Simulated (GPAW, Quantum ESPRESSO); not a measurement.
# Li2O (Fm-3m): the O K absorption edge, part 6 of 6

Do two independent programs agree on the O K edge of Li2O (Fm-3m)? The same cell and functional are run with XSpectra and with GPAW.

Quantum ESPRESSO 7.5 and GPAW 26.7.0; core-hole supercells, plane-wave PAW PBE.

So far. Step 15 (Spectrum with FCH, O atom 1 (GPAW)): Main maxima below 24 eV (height): 2.0 eV (2.37), 7.1 eV (3.51), 13.4 eV (0.45) and 21.0 eV (1.26).  Step 15 (Spectrum with FCH, O atom 1 (GPAW)): The hole costs E(hole) − E(ground) = 533.96 eV, and the lowest empty level of the hole cell on the spectrum's mesh lies at 6.52 eV, which puts the zero at 540.48 eV. With the free-atom term of -8.91 eV for this edge, the photon energy is 531.57 eV.

### Step 16. Excitation energy, O atom 1 (GPAW)

Level of this step: plane-wave PAW DFT, PBE, self-consistent field (GPAW).

With the excited electron kept in the cell the system stays neutral, and the energy difference is an excitation energy by itself. In a small cell that electron takes up a good share of the lowest empty band, or all of one, which shifts the value from the true onset.

Changed against the first core-hole run: core hole to XCH, with the smearing that suits a partly filled band.

The input, scf.py:

```python
import numpy as np
from ase import Atoms
from ase.parallel import parprint, paropen
from gpaw import GPAW, PW, FermiDirac, Mixer, MixerDif, setup_paths
from gpaw.test import gen
setup_paths.insert(0, '.')
gen('O', name='fch1s', xcname='PBE', corehole=(1, 0, 1), write_xml=True)
from gpaw.mpi import world
world.barrier()

atoms = Atoms('O6Li12',
    cell=[[-2.305, -2.305, -4.61],
     [-2.305, -2.305, 4.61],
     [-2.305, 4.61, 2.305]],
    scaled_positions=[[0, 0, 0],
     [0.66666667, 0, 0.33333333],
     [0.5, 0.5, 0],
     [0.33333333, 0, 0.66666667],
     [0.16666667, 0.5, 0.33333333],
     [0.83333333, 0.5, 0.66666667],
     [0.875, 0.625, 0],
     [0.54166667, 0.625, 0.33333333],
     [0.375, 0.125, 0],
     [0.20833333, 0.625, 0.66666667],
     [0.04166667, 0.125, 0.33333333],
     [0.70833333, 0.125, 0.66666667],
     [0.625, 0.875, 0],
     [0.29166667, 0.875, 0.33333333],
     [0.125, 0.375, 0],
     [0.95833333, 0.875, 0.66666667],
     [0.79166667, 0.375, 0.33333333],
     [0.45833333, 0.375, 0.66666667]],
    pbc=True)
atoms.calc = calc = GPAW(legacy_gpaw=True, mode=PW(500, force_complex_dtype=True), xc='PBE', setups={0: 'fch1s'},
    kpts={'size': (4, 4, 4), 'gamma': True}, occupations=FermiDirac(0.04),
    charge=-1, mixer=Mixer(0.1, 5, 50), maxiter=150,
    convergence={'density': 0.0001, 'eigenstates': 1e-6}, txt='scf.txt')
energy = atoms.get_potential_energy() + calc.get_reference_energy()
ef = calc.get_fermi_level()
out = dict(energy=energy, fermi=ef, forces=atoms.get_forces().tolist())
parprint(f'all-electron energy {energy:.4f} eV, Fermi level {ef:.4f} eV')
ev = np.array([[calc.get_eigenvalues(k, s) for k in range(len(calc.get_ibz_k_points()))] for s in range(calc.get_number_of_spins())])
out['homo'], out['lumo'], out['counts'] = ev[ev < ef].max(), ev[ev > ef].min(), sorted(set((ev < ef).sum((0, 2)).tolist()))
out['filled'] = (ev[:, 0] < ef).sum(1).tolist()
import json
with paropen('out.json', 'w') as f:
    json.dump(out, f)
```

Command:

```console
> OMP_NUM_THREADS=1 mpirun -n 4 gpaw python scf.py
```

Numbers of over 12 decimals in the logs are rounded to 6 here.

What it wrote:

```text
Input parameters:
  charge: -1
  convergence: {density: 0.0001,
                eigenstates: 1e-06}
  kpts: {gamma: True,
         size: (4, 4, 4)}
  maxiter: 150
  mixer: {backend: pulay,
          beta: 0.1,
          method: separate,
          nmaxold: 5,
          weight: 50}
  mode: {ecut: 500.0,
         force_complex_dtype: True,
         name: pw}
  occupations: {fixmagmom: False,
[...]
--------------------------------
2s(2) :    -1.608483     1.066038
*s    :    -0.608483
2p(4) :    -1.062351     0.789101
*p    :    -0.062351
*d    :     0.000000
--------------------------------

Diagonalizing with gridspacing h=0.050

state   all-electron     PAW
-------------------------------
2s:      -1.608483    -1.609927
2p:      -1.062351    -1.068630
*d:                   -0.061610
*f:                   -0.013338
-------------------------------
all-electron energy -14221.8715 eV, Fermi level 6.7497 eV
[key lines of the parts left out:]
Converged after 14 iterations.
Dipole moment: (0.000000, -0.000000, 0.000000) |e|*Ang
Free energy:    -98.111369
Fermi level: 6.74974
```

The total-energy difference is 540.68 eV. With the free-atom term of -8.91 eV for this edge, the photon energy is 531.77 eV.

### Step 17. The two programs side by side

The line shapes differ (Lorentzian half width 0.4 eV up to 4 eV, rising linearly to 1.75 eV at 25 eV (not a setting of the program: the run's 0.4 eV curve was folded afterwards with a further Lorentzian above 4 eV), against Gaussian full width 0.9 eV up to 4 eV, rising linearly to 3.5 eV at 25 eV), so both get a further Gaussian of 1.5 eV full width before they are compared; the Lorentzian tails remain.

```
E (eV)  XSpectra  GPAW
 -2.00      0.08  0.00
 -1.25      0.12  0.01
 -0.50      0.21  0.07
  0.25      0.46  0.35
  1.00      0.98  1.03
  1.75      1.55  1.75
  2.50      1.62  1.72
  3.25      1.20  1.02
  4.00      0.81  0.46
  4.75      0.88  0.57
  5.50      1.40  1.35
  6.25      2.08  2.37
  7.00      2.46  2.96
  7.75      2.21  2.59
  8.50      1.58  1.67
  9.25      1.03  0.89
 10.00      0.66  0.43
 10.75      0.48  0.24
 11.50      0.43  0.24
 12.25      0.45  0.33
 13.00      0.48  0.41
 13.75      0.49  0.42
 14.50      0.48  0.40
 15.25      0.51  0.43
 16.00      0.60  0.56
 16.75      0.72  0.75
 17.50      0.79  0.89
 18.25      0.80  0.94
 19.00      0.81  0.97
 19.75      0.86  1.06
 20.50      0.91  1.17
 21.25      0.88  1.17
 22.00      0.76  1.02
 22.75      0.62  0.78
 23.50      0.53  0.58
 24.25      0.47  0.46
 25.00      0.45  0.42
 25.75      0.45  0.42
 26.50      0.45  0.45
 27.25      0.47  0.49
 28.00      0.48  0.52
 28.75      0.48  0.55
 29.50      0.48  0.56
```

```
                                                                          XSpectra        GPAW
                                                k mesh of the spectrum       5×4×5       5×4×5
                                                           cutoff (eV)         680         500
highest intensity below 16 eV after the common broadening, eV (height)  7.1 (2.46)  7.1 (2.96)
                                    zero, corrected photon energy (eV)       531.3       531.6
                                    core time, hole field and spectrum      17 min           -
```

### Step 18. What the core hole does

XSpectra's curves. Both curves are counted from their own zero, so only the shift of weight within the empty states shows.

```
E (eV)  no hole   FCH
  -2.0     0.05  0.06
  -1.0     0.07  0.10
   0.0     0.16  0.23
   1.0     0.56  0.86
   2.0     1.33  2.02
   3.0     1.33  1.42
   4.0     0.47  0.51
   5.0     0.40  0.70
   6.0     0.87  1.95
   7.0     1.44  3.32
   8.0     3.02  2.32
   9.0     3.46  1.14
  10.0     1.17  0.45
  11.0     0.53  0.29
  12.0     0.53  0.35
  13.0     0.62  0.55
  14.0     0.59  0.45
  15.0     0.38  0.35
  16.0     0.37  0.45
  17.0     0.72  0.98
  18.0     1.11  1.04
  19.0     0.66  0.63
  20.0     0.57  0.90
  21.0     1.58  1.82
  22.0     1.56  0.81
  23.0     0.69  0.40
  24.0     0.47  0.37
  25.0     0.45  0.42
  26.0     0.35  0.40
  27.0     0.46  0.50
  28.0     0.52  0.54
  29.0     0.51  0.60
  30.0     0.57  0.47
  31.0     0.52  0.53
  32.0     0.64  0.52
```

With each curve scaled to its own mean, the area from −2 to 6 eV with the hole is 6.6 against 4.8, and the centre of weight from −1 to 20 eV moves by -0.7 eV: the hole pulls the absorber's empty states down.

### Step 19. Summary of results

```json
{
  "absorber and edge": "O K, atom 1 of the ground-state input (counted from 1)",
  "surroundings": "8 Li at 2.00 Å (cubic, site symmetry m-3m)",
  "highest intensity below 16 eV (XSpectra, narrow line)": "7.1 eV above the zero, height 3.40",
  "photon energy of the zero, with the added terms": "531.3 eV (raw 540.2 eV; uncertain by a few eV)"
}
```

What this shows: The two programs agree on where the features lie, less on their heights: 18 % r.m.s. remains over the first 14 eV after a relative shift of 0.0 eV, and their photon-energy zeros differ by 0.3 eV. What differs may come from the PAW partial waves, meshes, cutoffs and line shapes. In XSpectra the O K edge of atom 1, with 8 Li at 2.00 Å (cubic, site symmetry m-3m), has its highest intensity of the first 16 eV at 7.1 eV above the zero, near 538 eV in photon energy (uncertain by a few eV), 3.4 times the mean level of the first 20 eV (Lorentzian half width 0.4 eV). In XSpectra: With each curve scaled to its own mean, the area from −2 to 6 eV with the hole is 6.6 against 4.8, and the centre of weight from −1 to 20 eV moves by -0.7 eV: the hole pulls the absorber's empty states down. In GPAW: With each curve scaled to its own mean, the area from −2 to 6 eV with the hole is 6.2 against 4.4, and the centre of weight from −1 to 20 eV moves by -0.7 eV: the hole pulls the absorber's empty states down. In XSpectra the neutral-cell energy lies +0.3 eV from the charged-cell zero, a gap made of the charged-cell error and of where the added electron settles. In GPAW the neutral-cell energy lies +0.2 eV from the charged-cell zero, a gap made of the charged-cell error and of where the added electron settles. The holes are only 5.6 Å apart, so the shape is probably not converged with cell size; no larger cell was run here. Lifetime broadening is put in by hand, and intensities beyond about 20 eV depend on it and on the partial waves; weight that the partial waves miss at high energy is lost. The structure is a published determination, not relaxed.

[Banner, clock and machine lines of the logs are left out without a mark of their own.]

[Logs are printed without paths, hosts, clocks, repeated set-up lines and the standing remarks that a program may print on its own settings, such as how far it seeks lower states.]

[Hosts, paths, dates, database ids (printed as entryN), source tags and the programs' standing remarks are cut or masked in the printed files.]

[Lists of maxima count a maximum above −3 eV only where it reaches 4 % of the highest in the window and stands out from its surroundings by 2 % of it (1.5 % where it reaches 55 %); shoulders and weaker maxima are passed over, and of the rest the first, up to two pre-edge ones and the few strongest are named.]
